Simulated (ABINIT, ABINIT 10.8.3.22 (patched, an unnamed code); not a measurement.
# Na2H6Pt (Fm-3m): G0W0 with ABINIT, start to end

Aim: the G0W0 gap of Na2H6Pt (Fm-3m) on LDA, step by step.

Program: ABINIT 10.8.3.22 (patched build). Level of theory: LDA and many-body steps on it, plane waves. Results are calculated unless marked as measured.

## Step 1: The structure

The structure is cubic, space group Fm-3m (No. 225). Conventional cell: a = 7.259 Å, b = 7.259 Å, c = 7.259 Å, α = 90.00°, β = 90.00°, γ = 90.00°. Nearest to Na lie 12 H at 2.57 Å. Nearest to H lie 1 Pt at 1.64 Å and 4 H at 2.32 Å and 4 Na at 2.57 Å. Nearest to Pt lie 6 H at 1.64 Å. Farther neighbours are not listed.

The cell and positions are those that the Materials Project relaxed with its own functionals (PBE, PBE+U or r2SCAN), kept fixed. Spin-orbit coupling is left out unless a step names it.

## Step 2: Ground state

This step: ABINIT 10.8.3.22 (patched build); DFT, LDA, plane waves, norm-conserving pseudopotentials.

The ground-state density comes first.

Input file run.abi:

```
acell 3*1.0 Angstrom
rprim 
  0.000000000000 3.629315950000 3.629315950000
  3.629315950000 0.000000000000 3.629315950000
  3.629315950000 3.629315950000 0.000000000000
ntypat 3
znucl 11 1 78
natom 9
typat 1 1 2 2 2 2 2 2 3
xred 
  0.750000000000 0.750000000000 0.750000000000
  0.250000000000 0.250000000000 0.250000000000
  0.774464350000 0.774464350000 0.225535650000
  0.225535650000 0.774464350000 0.225535650000
  0.774464350000 0.225535650000 0.225535650000
  0.225535650000 0.225535650000 0.774464350000
  0.774464350000 0.225535650000 0.774464350000
  0.225535650000 0.774464350000 0.774464350000
  0.000000000000 0.000000000000 0.000000000000
pp_dirpath "pseudos"
pseudos "Na.upf, H.upf, Pt.upf"
ecut 38
ngkpt 6 6 6
nshiftk 1
shiftk 0 0 0
kptopt 1
chksymbreak 0
nband 29
occopt 1
tolvrs 1e-10
nstep 60
prtwf 0
optforces 0
optstress 0
indata_prefix "in"
outdata_prefix "out"
tmpdata_prefix "tmp"
```

Started as:

```console
abinit run.abi > log
```

Numbers of over 12 decimals in the logs are rounded to 6 here.

The log of the run:

```text
.Version 10.8.3.22 of ABINIT. v10.8.2 released Aug 2026.

 Symmetries : space group Fm -3 m (#225); Bravais cF (face-center cubic)
================================================================================
 Values of the parameters that define the memory need of the present run
     intxc =       0    ionmov =       0      iscf =       7    lmnmax =       8
     lnmax =       8     mgfft =      54  mpssoang =       4    mqgrid =    3001
     natom =       9  nloc_mem =       1    nspden =       1   nspinor =       1
    nsppol =       1      nsym =      48    n1xccc =    2501    ntypat =       3
    occopt =       1   xclevel =       1
-    mband =          29        mffmem =           1         mkmem =          16
       mpw =        7243          nfft =      157464          nkpt =          16
================================================================================
  Rough estimation (10% accuracy) of disk space for files :
================================================================================

--------------------------------------------------------------------------------
------------- Echo of variables that govern the present computation ------------
--------------------------------------------------------------------------------
 -outvars: echo values of preprocessed input variables --------
            acell      1.8897261259E+00  1.8897261259E+00  1.8897261259E+00 Bohr

      chksymbreak           0
             ecut      3.80000000E+01 Hartree
-          fftalg         112

              ixc       -1012
              kpt      0.00000000E+00  0.00000000E+00  0.00000000E+00
                       1.66666667E-01  0.00000000E+00  0.00000000E+00
                       3.33333333E-01  0.00000000E+00  0.00000000E+00
                       5.00000000E-01  0.00000000E+00  0.00000000E+00
                       1.66666667E-01  1.66666667E-01  0.00000000E+00
                       3.33333333E-01  1.66666667E-01  0.00000000E+00
                       5.00000000E-01  1.66666667E-01  0.00000000E+00
                      -3.33333333E-01  1.66666667E-01  0.00000000E+00
                      -1.66666667E-01  1.66666667E-01  0.00000000E+00
   [... 5 further rows ...]
                      -3.33333333E-01  3.33333333E-01  1.66666667E-01
                      -3.33333333E-01  5.00000000E-01  1.66666667E-01
         kptrlatt        6    0    0      0    6    0      0    0    6
          kptrlen      5.81955655E+01
P           mkmem          16
            natom           9
            nband          29
            ngfft          54      54      54
             nkpt          16
            nstep          60
             nsym          48
           ntypat           3
              occ      2.000000  2.000000  2.000000  2.000000  2.000000  2.000000
                       2.000000  2.000000  2.000000  2.000000  2.000000  2.000000
                       2.000000  2.000000  2.000000  2.000000  2.000000  2.000000
                       2.000000  2.000000  2.000000  0.000000  0.000000  0.000000
                       0.000000  0.000000  0.000000  0.000000  0.000000
        optforces           0
        optstress           0
            prtwf           0
            rprim      0.0000000000E+00  3.6293159500E+00  3.6293159500E+00
[...]
spgroup         225

           tolvrs      1.00000000E-10

             xred      7.5000000000E-01  7.5000000000E-01  7.5000000000E-01
[...]
znucl       11.00000    1.00000   78.00000

================================================================================

 chkinp: Checking input parameters for consistency.

================================================================================
== DATASET  1 ==================================================================
-   mpi_nproc: 1, omp_nthreads: -1 (-1 if OMP is not activated)

--- !DatasetInfo
iteration_state: {dtset: 1, }
dimensions: {natom: 9, nkpt: 16, mband: 29, nsppol: 1, nspinor: 1, nspden: 1, mpw: 7243, }
cutoff_energies: {ecut:  38.0, pawecutdg:  -1.0, }
electrons: {nelect:   4.20000000E+01, charge:   0.00000000E+00, occopt:   1.00000000E+00, tsmear:   1.00000000E-02, }

 Real(R)+Recip(G) space primitive vectors, cartesian coordinates (Bohr,Bohr^-1):
 R(1)=  0.0000000  6.8584132  6.8584132  G(1)= -0.0729032  0.0729032  0.0729032
 R(2)=  6.8584132  0.0000000  6.8584132  G(2)=  0.0729032 -0.0729032  0.0729032
 R(3)=  6.8584132  6.8584132  0.0000000  G(3)=  0.0729032  0.0729032 -0.0729032
 Unit cell volume ucvol=  6.4520976E+02 bohr^3
 Angles (23,13,12)=  6.00000000E+01  6.00000000E+01  6.00000000E+01 degrees

 getcut: wavevector=  0.0000  0.0000  0.0000  ngfft=  54  54  54
         ecut(hartree)=     38.000   => boxcut(ratio)=   2.00700

--- Pseudopotential description ------------------------------------------------
- Na Generated using ONCVPSP code by D. R. Hamann
- 11.00000   9.00000  180309                  znucl, zion, pspdat
12 -1012 1 -1 1968                            pspcod,pspxc,lmax,lloc,mmax
     nproj     2     2     0     0
  pspatm : epsatm=    9.37365322
         --- l  ekb(1:nproj) -->
[...]
pspatm: atomic psp has been read  and splines computed

- H Generated using ONCVPSP code by D. R. Hamann
-  1.00000   1.00000  180309                  znucl, zion, pspdat
[...]
pspatm : epsatm=    0.35439867
         --- l  ekb(1:nproj) -->
[...]
1   -0.275071
 pspatm: atomic psp has been read  and splines computed

- Pt Generated using ONCVPSP code by D. R. Hamann
- 78.00000  18.00000  180309                  znucl, zion, pspdat
12 -1012 3 -1 1340                            pspcod,pspxc,lmax,lloc,mmax
     nproj     2     2     2     2
  pspatm : epsatm=   26.53268550
         --- l  ekb(1:nproj) -->
[...]
pspatm: atomic psp has been read  and splines computed

   1.99106812E+03                                ecore*ucvol(ha*bohr**3)
--------------------------------------------------------------------------------

_setup2: Arith. and geom. avg. npw (full set) are    7218.551    7218.541

================================================================================

--- !BeginCycle
iteration_state: {dtset: 1, }
solver: {iscf: 7, nstep: 60, nline: 4, wfoptalg: 0, }
tolerances: {tolvrs: 1.00E-10, }

     iter   Etot(hartree)      deltaE(h)  residm     vres2
 ETOT  1  -225.25466943124    -2.253E+02 2.113E-01 5.032E+02
 ETOT  2  -225.30344454729    -4.878E-02 2.314E-02 1.395E+03
 ETOT  3  -225.48849650677    -1.851E-01 1.917E-03 2.218E+01
 ETOT  4  -225.49031091829    -1.814E-03 1.733E-03 1.281E-01
 ETOT  5  -225.49033939857    -2.848E-05 3.144E-04 1.605E-02
 ETOT  6  -225.49034172841    -2.330E-06 5.621E-04 2.259E-03
 ETOT  7  -225.49034198809    -2.597E-07 1.640E-04 4.454E-04
 ETOT  8  -225.49034201733    -2.924E-08 4.217E-04 1.478E-05
 ETOT  9  -225.49034201854    -1.213E-09 1.166E-04 2.347E-07
 ETOT 10  -225.49034201857    -2.487E-11 4.099E-04 1.055E-09
 ETOT 11  -225.49034201856     1.134E-11 1.250E-04 1.331E-10
 ETOT 12  -225.49034201855     7.390E-13 3.883E-04 6.485E-13

 At SCF step   12       vres2   =  6.49E-13 < tolvrs=  1.00E-10 =>converged.

--- !ResultsGS
iteration_state: {dtset: 1, }
comment   : Summary of ground state results
lattice_vectors:
- [  0.0000000,   6.8584132,   6.8584132, ]
- [  6.8584132,   0.0000000,   6.8584132, ]
- [  6.8584132,   6.8584132,   0.0000000, ]
lattice_lengths: [   9.69926,    9.69926,    9.69926, ]
lattice_angles: [ 60.000,  60.000,  60.000, ] # degrees, (23, 13, 12)
lattice_volume:   6.4520976E+02
convergence: {deltae:  7.390E-13, res2:  6.485E-13, residm:  3.883E-04, diffor:  0.000E+00, }
etotal    :  -2.25490342E+02
entropy   :   0.00000000E+00
fermie    :   1.13493423E-02
cartesian_stress_tensor: null
pressure_GPa: null
xred      :
- [  7.5000E-01,   7.5000E-01,   7.5000E-01, Na]
- [  2.5000E-01,   2.5000E-01,   2.5000E-01, Na]
- [  7.7446E-01,   7.7446E-01,   2.2554E-01,  H]
- [  2.2554E-01,   7.7446E-01,   2.2554E-01,  H]
- [  7.7446E-01,   2.2554E-01,   2.2554E-01,  H]
- [  2.2554E-01,   2.2554E-01,   7.7446E-01,  H]
- [  7.7446E-01,   2.2554E-01,   7.7446E-01,  H]
- [  2.2554E-01,   7.7446E-01,   7.7446E-01,  H]
- [  0.0000E+00,   0.0000E+00,   0.0000E+00, Pt]
cartesian_forces: null
force_length_stats: {min: null, max: null, mean: null, }

 Integrated electronic density in atomic spheres:
 ------------------------------------------------
 Atom  Sphere_radius  Integrated_density
[...]
================================================================================

 ----iterations are completed or convergence reached----

 Mean square residual over all n,k,spin=   87.710E-08; max=  38.830E-05
 reduced coordinates (array xred) for    9 atoms
[...]
0.774464350000      0.225535650000      0.225535650000
       0.225535650000      0.225535650000      0.774464350000
       0.774464350000      0.225535650000      0.774464350000
       0.225535650000      0.774464350000      0.774464350000
       0.000000000000      0.000000000000      0.000000000000
 rms dE/dt=  0.0000E+00; max dE/dt=  0.0000E+00; dE/dt below (all hartree)
    1       0.000000000000      0.000000000000      0.000000000000
    2       0.000000000000      0.000000000000      0.000000000000
    3       0.000000000000      0.000000000000      0.000000000000
    4       0.000000000000      0.000000000000      0.000000000000
    5       0.000000000000      0.000000000000      0.000000000000
    6       0.000000000000      0.000000000000      0.000000000000
    7       0.000000000000      0.000000000000      0.000000000000
    8       0.000000000000      0.000000000000      0.000000000000
    9       0.000000000000      0.000000000000      0.000000000000

 cartesian coordinates (angstrom) at end:
    1      5.443974     5.443974     5.443974
[...]
5      1.637080     3.629316     3.629316
    6      3.629316     3.629316     1.637080
    7      3.629316     5.621552     3.629316
    8      5.621552     3.629316     3.629316
    9      0.000000     0.000000     0.000000
 length scales=  1.889726125908  1.889726125908  1.889726125908 bohr
              =  1.000000000000  1.000000000000  1.000000000000 angstroms
 prteigrs : about to open file out_EIG
 Fermi (or HOMO) energy (hartree) =   0.01135   Average Vxc (hartree)=  -0.33608
 Eigenvalues (hartree) for nkpt=  16  k points:
 kpt#   1, nband= 29, wtk=  0.00463, kpt=  0.0000  0.0000  0.0000 (reduced coord)
  -3.56737   -1.87864   -1.87864   -1.87864   -1.78435   -1.78423   -0.77452   -0.77452
  -0.77452   -0.77369   -0.77369   -0.77369   -0.21577   -0.15236   -0.15236   -0.04400
  -0.04400   -0.04400    0.00262    0.00262    0.00262    0.21720    0.27850    0.27850
   0.31314    0.31314    0.31314    0.34362    0.34362
 prteigrs : prtvol=0 or 1, do not print more k-points.

--- !EnergyTerms
iteration_state     : {dtset: 1, }
comment             : Components of total free energy in Hartree
kinetic             :  9.56836201152055E+01
hartree             :  7.96655845690179E+01
xc                  : -3.90389689403540E+01
Ewald energy        : -1.10936313203840E+02
psp_core            :  3.08592374406643E+00
local_psp           : -2.31635107162823E+02
non_local_psp       : -2.23150811398280E+01
total_energy        : -2.25490342018555E+02
total_energy_eV     : -6.13590479140526E+03
band_energy         : -3.62047535110397E+01

== END DATASET(S) ==============================================================
================================================================================

 -outvars: echo values of variables after computation  --------
           etotal     -2.2549034202E+02
            nband          29
             nkpt          16
          spgroup         225
 [... the other variables as echoed above ...]

 Calculation completed.
```

Run time: 2.5 min. Hardware: 1 MPI rank of Arm Neoverse V1, shared host; peak memory 0.14 GiB.

Numbers from this step:

* total energy: -6135.9048 eV
* gap: 3.300 eV
* k of the valence top: -0.1667, 0.1667, 0
* k of the conduction bottom: 0.5, 0.5, 0
* least direct gap: 4.115 eV

The gap is indirect, with the least direct gap 0.81 eV higher.

(Continued in part 2 of 3.)

[Paths, hosts, dates, memory and timing lines, banners, echoed tables and standing remarks are left out of the program output.]

[Logs are printed without paths, hosts, clocks, repeated set-up lines and the standing remarks that a program may print on its own settings, such as how far it seeks lower states.]

[Runs of the session that timed out or met a known fault of the program may be left out.]

[Hosts, paths, dates, database ids (printed as entryN), source tags and the programs' standing remarks are cut or masked in the printed files.]

[G0W0 gaps are taken among the corrected bands and points alone; a level outside them can change the order at an edge.]

[Where the unnamed code stands beside ABINIT at settings called matched, ABINIT's density can come from a denser mesh and the files from another edition; pairs whose starting gaps differed by over 0.03 eV were left out, so agreement reads better than it is.]
